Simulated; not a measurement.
**Functionals, potentials and the resistivity of MoP (P-6m2)**

How much do the functional and the lattice constant change phonon scattering in MoP (P-6m2)? The first relaxation steps of the session are not shown, so no cell shown is the starting entry, unless a step says so.

Program: an electronic-structure code. Level of theory: DFT PBE, scalar-relativistic, plane waves, PAW, in the first sound run; inputs show where later runs differ. Results are calculated unless marked as measured.

**What experiment says.**

“Extremely high conductivity observed in the triple point topological metal MoP” (2019, pmc:6554310) reports for MoP, by specific heat (single crystal grown by chemical vapor transport): Sommerfeld coefficient γ (electronic specific heat coefficient) 2.37 mJ/(mol K²).

### Step 1. The cell after earlier relaxation steps

Symmetry: P-6m2, No. 187, hexagonal system. The conventional cell has a = 3.241 Å, b = 3.241 Å, c = 3.194 Å, α = 90.00°, β = 90.00°, γ = 120.00°. Nearest to Mo lie 6 P at 2.46 Å. P has 6 Mo at 2.46 Å nearest. Farther neighbours are not listed.

### Step 2. Relaxing tightly for phonons

Phonons are second derivatives about the minimum, so the remaining forces must be small: the thresholds are tightened. Earlier relaxation steps are not shown.

input.yaml

```yaml
crystal:
  lattice:
    - [3.2413436317, 0.0, 0.0]
    - [-1.6206718159, 2.8070859275, 0.0]
    - [0.0, 0.0, 3.194181606]
  atoms:
    - { symbol: Mo, position: [0.0, 0.0, 0.0] }
    - { symbol: P, position: [0.3333333333, 0.6666666667, 0.5] }
kpoints:
  mp_grid: { grid: [12, 12, 10] }
hamiltonian:
  xc: pbe
scf:
  occupations: { method: methfessel_paxton, width: 0.2 }
output:
  forces: true
  stress: true
  eigenvalues: true
relax:
  adjacent_minimum: "off"
  f_tol: 0.001
  max_steps: 60
  cell: { stress_tol: 0.01 }
```

Launch:

```sh
$ dft run input.yaml --threads 16 --pin off --max-ram 122880MiB --backend cuda --events-out ev --progress --plain --runs-dir out
```

Numbers of over 12 decimals in the logs are rounded to 6 here.

What it wrote:

```text
[the first part of the log is left out]
  E_hartree    = 359.782880
  E_xc         = -247.243164
  E_vxc        = -292.870053  (∫ρ·V_xc dr)
  E_paw        = -3770.779602  (= ΣΔE_a)
  E_vpaw       = -151.632974  (= ΣTr[D̂ρ^β])
  E_aug_tail   = 0.000053  (compensation charges beyond the density's cutoff)
  E_ewald      = -1712.814305
  E_smearing   = -0.000286  (= −TS)
  E_closure    = 0.000000  (closes the sum)
  Σ components = -5713.064883   (vs F -5713.064883, Δ=0.00e0)
--- Forces (eV/Å), atoms counted from 1 ---
  atom   1  Mo     0.00000000     0.00000000     0.00000000
  atom   2  P      0.00000000     0.00000000     0.00000000
  max |Σ_I F_I| component: 3.15e-16 eV/Å
--- Stress (GPa, compression-positive) ---
        0.006179      -0.000000      -0.000000
       -0.000000       0.006179      -0.000000
       -0.000000      -0.000000      -0.000052
  P = ⅓ Tr σ = 0.0041 GPa (0.041 kbar)
--- Band table (eV; the first three rows and the last of 114) ---
  k-point 0: bands = ["-44.1922", "-18.3337", "-18.1398", "-18.1398", "3.1660", "12.9097", "13.7208", "13.7208", "16.3396", "17.2810", "17.2810", "21.0787", "21.0787", "22.4815"]
  k-point 1: bands = ["-44.1903", "-18.3617", "-18.1373", "-18.1373", "3.3263", "12.7037", "13.7961", "13.7961", "16.2726", "16.8885", "16.8885", "21.3678", "21.3678", "22.6220"]
  k-point 2: bands = ["-44.1855", "-18.4343", "-18.1309", "-18.1309", "3.7845", "11.9771", "13.9992", "13.9992", "16.1462", "16.1462", "16.4485", "21.4571", "21.4571", "22.9924"]
  k-point 113: bands = ["-44.1401", "-18.5399", "-18.3384", "-18.3109", "6.2298", "10.2175", "11.3431", "13.7929", "15.7302", "18.5375", "20.2136", "21.1364", "21.2528", "21.8921"]
--- Relaxed structure (2 steps of the walk, 2 accepted, 1 SCFs on fresh bases) ---
  F+E_penalty+E_count = -5713.06488348 eV   max|allowed force component| = 2.776e-17 eV/Å   (the final SCF, on the basis selected at the relaxed cell)
  cell:  # Å, volume = 29.0603 Å³
    - [3.241191, 2.8866089445409502e-11, 0]
    - [-1.620596, 2.806954, 0]
    - [0, 0, 3.194183]
  atoms:
    - { symbol: Mo, position: [0, -3.700743415524894e-17, 0] }
    - { symbol: P, position: [0.333333, 0.666667, 0.5] }
```

Run time: 2.3 s. Hardware: 1 × NVIDIA GB200 with 16 threads of Arm Neoverse V2, shared host; peak memory 1.1 GiB.

Little changed from the start: no atom moved by 0.005 Å and no cell edge by 0.1 %.

This step gave:

```
pressure          : 0.004102 GPa
volume per atom   : 14.53 Å³/atom
metallic on mesh  : yes
gap on the k-mesh : 0 eV
```

The largest force is now zero by symmetry and the largest stress component 0.0062 GPa.

### Step 3. Relaxing tightly for phonons (LDA, PAW)

The cell is relaxed at this level, with tight thresholds.

This step: DFT LDA, scalar-relativistic, plane waves, PAW.

Changes to input.yaml since step 2:

```diff
@@ -11,3 +11,3 @@
 hamiltonian:
-  xc: pbe
+  xc: lda
 scf:
```

Total energies of two functionals don't compare.

What it wrote:

```text
[the first part of the log is left out]
  E_xc         = -247.088087
  E_vxc        = -294.092932  (∫ρ·V_xc dr)
  E_paw        = -3629.927041  (= ΣΔE_a)
  E_vpaw       = -156.222207  (= ΣTr[D̂ρ^β])
  E_aug_tail   = 0.000032  (compensation charges beyond the density's cutoff)
  E_ewald      = -1737.726795
  E_core_change = 0.590168  (= ΣΔE_core)
  E_smearing   = -0.000135  (= −TS)
  E_closure    = -0.000000  (closes the sum)
  Σ components = -5570.383248   (vs F -5570.383248, Δ=0.00e0)
[...]
--- Stress (GPa, compression-positive) ---
       -0.000252      -0.000000      -0.000000
       -0.000000      -0.000252      -0.000000
       -0.000000      -0.000000       0.000219
  P = ⅓ Tr σ = -0.0001 GPa (-0.001 kbar)
--- Band table (eV; the first three rows and the last of 114) ---
[...]
--- Relaxed structure (6 steps of the walk, 6 accepted, 2 SCFs on fresh bases) ---
[...]
cell:  # Å, volume = 27.8346 Å³
    - [3.191320, 2.8421942875823515e-11, 0]
    - [-1.595660, 2.763765, 0]
    - [0, 0, 3.155828]
  atoms:
    - { symbol: Mo, position: [0, -3.700743415524894e-17, 0.0] }
    - { symbol: P, position: [0.333333, 0.666667, 0.5] }
```

Run time: 4.2 s. Hardware: 1 × NVIDIA GB200 with 16 threads; peak memory 1.1 GiB; 14 s of CPU time.

Relaxation path:

```tsv
step	energy less that of the first step (eV)	largest force component (eV/Å)	pressure (GPa)	volume (Å³)
1	0.0000	0.0000	-9.73	29.06
2	-0.0320	0.0000	3.57	27.40
3	-0.0384	0.0000	-0.07	27.86
4	-0.0387	0.0000	-0.03	27.84
5	-0.0387	0.0000	0.00	27.84
6	-0.0384	0.0000	-0.01	27.84
7	-0.0384	0.0000	0.00	27.83
8	-0.0384	0.0000	0.00	27.83
```

The log counts 2 steps on a newly chosen plane-wave basis, not all of them marked here; energy and pressure can jump at such steps.

```tsv
conventional cell, symmetrised	before	after	change
a (Å)	3.241	3.191	-1.5 %
b (Å)	3.241	3.191	-1.5 %
c (Å)	3.194	3.156	-1.2 %
volume (Å³/atom)	14.53	13.92	-4.2 %
```

Final coordinates:

```xyz
2
Lattice="3.1913 0.0000 0.0000 -1.5957 2.7638 0.0000 0.0000 0.0000 3.1558" Properties=species:S:1:pos:R:3 pbc="T T T"
Mo    0.0000    0.0000    0.0000
P     0.0000    1.8425    1.5779
```

This step gave:

```yaml
pressure: -9.51e-5 GPa
volume_per_atom: 13.92 Å³/atom
```

The largest force is now zero by symmetry and the largest stress component 2.5e-4 GPa, small enough for phonons.

### Step 4. Resistivity: LDA at its own relaxed cell

The functional sets the lattice constant, the bands and the force constants.

input.yaml

```yaml
crystal:
  lattice:
    - [3.1913204851, 0.0, 0.0]
    - [-1.5956602426, 2.7637646117, 0.0]
    - [0.0, 0.0, 3.1558281518]
  atoms:
    - { symbol: Mo, position: [0.0, 0.0, 0.0] }
    - { symbol: P, position: [0.3333333333, 0.6666666667, 0.5] }
kpoints:
  mp_grid: { grid: [12, 12, 12] }
hamiltonian:
  xc: lda
scf:
  occupations: { method: methfessel_paxton, width: 0.2 }
output:
  eigenvalues: true
phonons:
  method: dfpt
  qmesh: [6, 6, 4]
  temperatures: { t_max: 1000, t_step: 50 }
  qpath:
    path:
      - [[0.0, 0.0, 0.0], [0.5, 0.0, 0.0], [0.33333333, 0.33333333, 0.0], [0.0, 0.0, 0.0], [0.0, 0.0, 0.5], [0.5, 0.0, 0.5], [0.33333333, 0.33333333, 0.5], [0.0, 0.0, 0.5]]
      - [[0.5, 0.0, 0.5], [0.5, 0.0, 0.0]]
    npoints: 6
  electrical_resistivity:
    mesh: [24, 24, 16]
    temperatures: [20.0, 50.0, 80.0, 100.0, 150.0, 200.0, 273.0, 300.0, 400.0, 500.0, 600.0, 800.0]
  superconductivity: { mesh: [24, 24, 16] }
```

What it wrote:

```text
[...]
Crystal: 2 atoms, lattice volume = 27.835 Å³
Basis set: ecut = 420 eV, 551 PW (Γ), exchange–correlation on 48×48×48 points (8 copies of the dense FFT grid, shifted against one another)
Bands: 14, of which v1, the nominal top of the filled ones, is band 10 counted from 1 (9 counted from 0)
Symmetry: 12 space group operations
k-points: 133 of 1728 (time reversal used)
[...]
SCF iter   1: F=—  HF=-5570.383921 eV  |F-HF|=—  |Δ(HF+E_count)|=         —  Δρ=9.06e-3  dr2=8.95e-3  ethr=1.77e-3  ⟨swp⟩=5.0  Hψ=10874  notcnv=0
[...]
SCF iter   2: F=—  HF=-5570.383091 eV  |F-HF|=—  |Δ(HF+E_count)|=   8.30e-4  S|Δr|=    0.00e0  Δρ=5.10e-3  dr2=3.15e-3  ethr=4.71e-5  ⟨swp⟩=1.0  Hψ=2926  notcnv=0
[...]
SCF iter   7: F=-5570.382690 eV  HF=-5570.382690 eV  |F-HF|=9.09e-13  |Δ(HF+E_count)|=  1.36e-11  S|Δr|=    0.00e0  Δρ=1.24e-7  dr2=2.09e-12  ethr=1.00e-12  ⟨swp⟩=5.5  Hψ=7417  notcnv=0
SCF 1 converged in 7 iterations: F = -5570.382690 eV  dr2 = 2.09e-12
[...]
phonons: the bands overlap, so this run is a metal and interpolates without the dipole-dipole term. If the crystal is really an insulator or semiconductor, its LO-TO splitting is missing
[...]
NSCF: frozen V_eff on 133 k-points, pencils in batches of 32, up to order 56
[...]
NSCF: frozen V_eff on 133 k-points
[...]
DFPT response loops at q = (0, 0, 0) (fractional): preconditioner auto → Kerker (q_TF=auto, 2.560 Å⁻¹) (partly filled bands, converged f_vac=0.000); β = 1.00, the filter's whole step (`scf.mixing.beta` (0.50) is not read by the response loops under this deck's `scf.mixing.preconditioner`; to damp them name `kerker` or `kerker_dos`, under which they read `scf.mixing.beta`, and type it under 1.00, their step now; both keys bind the ground state too); Anderson in place of MSR1; while a model of the screening serves, it and β = 1 on shorter waves in the place of filter and β
[...]
SCF 2 converged in 7 iterations: F = -5570.382690 eV  dr2 = 2.07e-12
[...]
SCF converged after 7 iterations
[...]
Hall coefficient in a weak field at 50 K (a third of the trace): -1.084e-10 m³/C (as a tensor it moves by 20.8 % between the two finest meshes); by each state's relaxation time: -1.382e-10 m³/C; by a constant relaxation time: -3.799e-11 m³/C
  mean free path at 80 K (of a tensor a third of its trace): 202 nm by what each carries, 161 by the Fermi surface alone
[...]
the resistivity times a path that all electrons share, by the Fermi surface of the deck's mesh alone (a third of the trace): 1.114e-15 Ω·m²
  not converged in the mesh (λ; λ_tr; the resistivity at 20 K by 17.61 %; the resistivity at 50 K by 17.08 %; the resistivity at 80 K by 28.20 %; the resistivity at 100 K by 30.01 %; the resistivity at 150 K by 29.77 %; the resistivity at 200 K by 28.71 %; the resistivity at 273 K by 27.75 %; the resistivity at 300 K by 27.53 %; the resistivity at 400 K by 26.98 %; the resistivity at 500 K by 26.55 %; the resistivity [...]
  vibrations of 144 cells: unjudged by the run; compare a larger repeat
  the changes of the potential over all sites missed a rigid shift's by 0.00 % (the site terms' by 0.02 %)
  at the force constants' own smearing the fine mesh and the k-points of their solves give squared frequencies that differ by 7.5 % of the larger at the most, at (0.3333, 0.3333, -0.5)
--- Superconductivity: potentials and phonons of a 6×6×4 supercell ---
           mesh         λ    ħω_log (meV)  μ* declared at (meV)
       24×24×16    0.2620          29.028               34.236
        12×12×8    0.2495          28.812               33.839
          6×6×4    0.2011          29.708               34.798
  λ by the species' shares of the modes' patterns: Mo 0.1636, P 0.0984
  with the Fermi level up to 56.5 meV (the hardest mode) off, states and modes as they are: density of states 0.3532 to 0.3935 /eV of one spin and cell, λ 0.2556 to 0.2689
  transition temperature on the deck's mesh (K), isotropic and anisotropic, restricted to the Fermi surface (FSR) and over the full bandwidth (FBW), and the last with the density of states resolved in a narrower window:
        μ*   McMillan   Allen–Dynes      iso. FSR      iso. FBW    aniso. FSR    aniso. FBW  narrow window
      0.08      0.119         0.120         0.110         0.110         0.250         0.250          0.250
      0.10      0.034         0.035    none_found    none_found         0.114         0.114          0.114
      0.12      0.006         0.006    none_found    none_found    none_found    none_found     none_found
      0.13      0.002         0.002    none_found    none_found    none_found    none_found     none_found
      0.14      0.001         0.001    none_found    none_found    none_found    none_found     none_found
      0.16      0.000         0.000    none_found    none_found    none_found    none_found     none_found
      0.20      0.000         0.000    none_found    none_found    none_found    none_found     none_found
  none_found: no transition down to 0.1 K
  isotope coefficients −∂ln Tc/∂ln M under μ* = 0.13, the force constants as they are, of the isotropic transitions restricted to the Fermi surface and over the full bandwidth: Mo - and -, P - and -
  gaps at the Fermi level over the full bandwidth under μ* = 0.1, 0.029 K: 0.000 to 0.025 meV
  not converged in the mesh (λ): between neighbouring meshes, the two finest first, λ moves by 4.77 % and 19.40 % and the anisotropic transition temperature over the full bandwidth at μ* = 0.13 by nothing (neither mesh has one) and nothing (neither mesh has one); converged means that the two finest part by at most 2.00 % and 5.00 %
  vibrations of 144 cells: unjudged by the run; compare a larger repeat
[...]
```

Run time: 72 s. Hardware: 1 × NVIDIA GB200 with 16 threads; peak memory 7.9 GiB.

Reading the cycles: dr2 is the Hartree energy of the density residual (eV), the measure of convergence; HF is the Harris–Foulkes estimate of the energy, which meets the free energy F at convergence.

Numbers from this step:

```
zero-point energy                                                              : 0.1098 eV/cell
share of imaginary modes in the plain interpolation between solved wavevectors : 0
highest frequency, solved or plainly interpolated                              : 459.6 cm⁻¹
Debye temperature (second moment)                                              : 583 K
resistivity at 300 K                                                           : 9.925 μΩ cm, mean of the axes
coupling constant λ                                                            : 0.262
density of states at the Fermi level                                           : 0.3745 states/eV a spin and cell
log mean phonon energy ħω_log                                                  : 29.03 meV
transport coupling constant λ_tr                                               : 0.3, 0.3, 0.3172 (xx, yy, zz)
Drude plasma energy                                                            : 5.321, 5.321, 6.193 eV (xx, yy, zz)
resistivity times mean free path                                               : 12.27, 12.27, 8.86 × 10⁻¹⁶ Ω m² (xx, yy, zz)
second-moment phonon energy ħω₂                                                : 34.24 meV
coupling λ by branch                                                           : 0.089, 0.0552, 0.0356, 0.0253, 0.0201, 0.0368 (branches by rank of frequency)
```

Solved on the 6×6×4 mesh alone; all other wavevectors are interpolated. The phonon branches at the labelled points (cm⁻¹):

```tsv
point	branch 1	branch 2	branch 3	branch 4	branch 5	branch 6
Γ	0	0	0	413	414	414
halfway	102	141	184	388	404	441
M	127	209	234	361	393	449
halfway	161	209	227	358	394	440
K	186	216	223	355	392	431
halfway	131	158	192	383	403	442
Γ	0	0	0	413	414	414
halfway	126	126	202	373	373	430
A	204	204	292	309	309	460
halfway	201	222	258	328	368	429
L	177	220	245	355	405	427
halfway	182	231	245	369	402	417
H	188	230	246	383	398	409
halfway	195	234	254	340	375	427
A	204	204	292	309	309	460
jump to L	177	220	245	355	405	427
halfway	172	190	260	371	386	422
M	127	209	234	361	393	449
```

The phonon branches as a text plot (rows in cm⁻¹):

```
    450 |   *******      *        *****                 ***    **
    431 |  *       ****** **     *     ********      ***   * **
    412 |*****           ********           *********       *
    393 |  *****************    *         **   ******      *** **
    373 |     *        **        *      **     ****  *       ***
    354 |      ********           *    *   ****    ** **   **   *
    335 |                               ***          *  *
    316 |                          *****              *****
    297 |                           **                   **
    278 |                          *  *                 *
    259 |                         *    ****          ***   ***
    239 |      ****                        ***********        ***
    220 |     *    ******              ********  *    ***  *   *
    201 |      ****   *  *       *  *** **           *  *** * * *
    182 |   ***    ******          *      ***********      ***
    163 |              ***        *
    144 |   **    *       **    *                             *
    124 |  *  ****       *       *                             **
    105 |  ***            **
     86 |                 ***   *
     67 | **                   *
     48 | *                 *  *
     29 |
     10 |*                   **
         Γ      M    K        Γ     A       L    H       A|L    M
```

The Eliashberg function α²F has structure finer than the step of the table below, so its rows give means over 2 meV, whole bins alone (the curve runs from 0.221 to 56.3 meV). Peaks (meV: height): α²F 22.3: 0.354, 28.0: 0.176, 32.5: 0.0932, 48.8: 0.308, 51.9: 0.320; α²F tr 22.3: 0.505, 28.0: 0.234, 32.5: 0.113, 48.8: 0.400, 51.9: 0.369.

Table of Eliashberg function α²F by phonon energy; means over each step:

```tsv
phonon energy (meV)	α²F	α²F tr
2	2.1e-5	0
4	3.6e-4	2.9e-5
6	9.2e-4	3.2e-4
8	0.00189	0.00111
10	0.00357	0.00269
12	0.00702	0.00627
14	0.0133	0.0127
16	0.0286	0.0285
18	0.0511	0.0547
20	0.0902	0.109
22	0.233	0.324
24	0.160	0.208
26	0.143	0.176
28	0.141	0.188
30	0.0912	0.121
32	0.0710	0.0867
34	0.0151	0.0181
36	5.5e-5	3.0e-5
38	1.5e-4	7.5e-5
40	0.00309	0.00209
42	0.0183	0.0143
44	0.0543	0.0556
46	0.143	0.142
48	0.205	0.233
50	0.132	0.140
52	0.240	0.263
54	0.192	0.132
```

Resistivity, by row:

```tsv
T (K)	ρ_xx (μΩ cm)	ρ_yy	ρ_zz	ρ by Ziman's lowest order, mean	ρ by relaxation times, mean	within 2 % of the coarser mesh
20	4.63e-4	4.63e-4	7.63e-4	0.001592	0.001488	no
50	0.1269	0.1269	0.1002	0.2134	0.1276	no
80	0.7724	0.7724	0.5344	0.9976	0.6923	no
100	1.48	1.48	1.004	1.725	1.291	no
150	3.726	3.726	2.555	3.837	3.193	no
200	6.167	6.167	4.331	6.069	5.298	no
273	9.671	9.671	6.956	9.297	8.359	no
300	10.93	10.93	7.909	10.47	9.466	no
400	15.48	15.48	11.36	14.74	13.46	no
500	19.88	19.88	14.73	18.92	17.34	no
600	24.21	24.21	18.08	23.06	21.17	no
800	32.69	32.69	24.8	31.26	28.73	no
```

Some points of the scattering mesh along the symmetry lines, up to three branches each (those of largest λ), at most 39 rows; the frequencies are those of the scattering step, which can differ from the solved and plainly interpolated ones; single rows converge slowly. Mode couplings:

```tsv
q1	q2	q3	branch	ħω (meV)	λ_q	half width (meV)
0.2917	0	0	3	25.36	0.0863	0.0653
0.2917	0	0	4	47.46	0.0281	0.0743
0.2917	0	0	6	54.9	0.0727	0.258
0.4167	0.1667	0	1	20.24	0.0942	0.0454
0.4167	0.1667	0	2	25.9	0.107	0.0848
0.4167	0.1667	0	3	28.64	0.112	0.108
0.0833	0.0833	0	1	8.58	0.0695	0.00602
0.0833	0.0833	0	5	51.04	0.0625	0.192
0.0833	0.0833	0	6	53.33	0.0846	0.283
0	0	0.3125	4	43.78	0.0209	0.0472
0	0	0.3125	5	43.78	0.0209	0.0472
0	0	0.3125	6	55.39	0.0789	0.285
0.1667	0	0.5	1	26.48	0.0294	0.0242
0.1667	0	0.5	2	26.79	0.00784	0.00662
0.1667	0	0.5	6	54.87	0.0486	0.172
0.4583	0	0.5	1	22.37	0.161	0.0949
0.4583	0	0.5	2	27.77	0.032	0.029
0.4583	0	0.5	3	30.43	0.0174	0.0189
0.2083	0.2083	0.5	1	22.74	0.135	0.0822
0.2083	0.2083	0.5	2	30.06	0.0329	0.035
0.2083	0.2083	0.5	6	52.39	0.0266	0.0858
0.5	0	0.4375	1	22.27	0.165	0.0964
0.5	0	0.4375	2	27.22	0.0343	0.0299
0.5	0	0.4375	3	30.72	0.0191	0.0212
0.5	0	0	2	26.01	0.0419	0.0333
0.5	0	0	3	29.49	0.109	0.112
0.5	0	0	4	44.92	0.0357	0.0848
```

The Eliashberg function α²F has structure finer than the step of the table below, so its rows give means over 2 meV, whole bins alone (the curve runs from 0.221 to 56.3 meV). Peaks (meV: height): α²F 22.3: 0.354, 28.0: 0.176, 32.5: 0.0932, 48.8: 0.308, 51.9: 0.320; Mo 22.3: 0.293, 28.0: 0.170, 32.5: 0.0853, 48.8: 0.0689; P 22.3: 0.0611, 48.8: 0.240, 51.9: 0.281.

Eliashberg function α²F against phonon energy; means over each step:

```tsv
phonon energy (meV)	α²F	Mo	P
2	2.1e-5	2.1e-5	0
4	3.6e-4	2.8e-4	7.3e-5
6	9.2e-4	7.1e-4	2.3e-4
8	0.00189	0.00143	4.9e-4
10	0.00357	0.00268	9.0e-4
12	0.00702	0.00522	0.00178
14	0.0133	0.00989	0.00342
16	0.0286	0.0213	0.00735
18	0.0511	0.0385	0.0127
20	0.0902	0.0696	0.0206
22	0.233	0.190	0.0424
24	0.160	0.134	0.0257
26	0.143	0.128	0.0151
28	0.141	0.135	0.00596
30	0.0912	0.0880	0.00327
32	0.0710	0.0641	0.00694
34	0.0151	0.0139	0.00124
36	5.5e-5	5.3e-5	2.5e-6
38	1.5e-4	0	1.5e-4
40	0.00309	2.2e-4	0.00291
42	0.0183	0.00137	0.0169
44	0.0543	0.00518	0.0492
46	0.143	0.0191	0.124
48	0.205	0.0417	0.163
50	0.132	0.0272	0.105
52	0.240	0.0288	0.211
54	0.192	0.0178	0.175
```

λ by element:

```tsv
share in the modes' patterns	λ
Mo	0.1636
P	0.09843
```

(Continued in part 2 of 3.)

[Logs are printed without paths, hosts, clocks, repeated set-up lines and the standing remarks that a program may print on its own settings, such as how far it seeks lower states.]

[Hosts, paths, dates, database ids (printed as entryN), source tags and the programs' standing remarks are cut or masked in the printed files.]
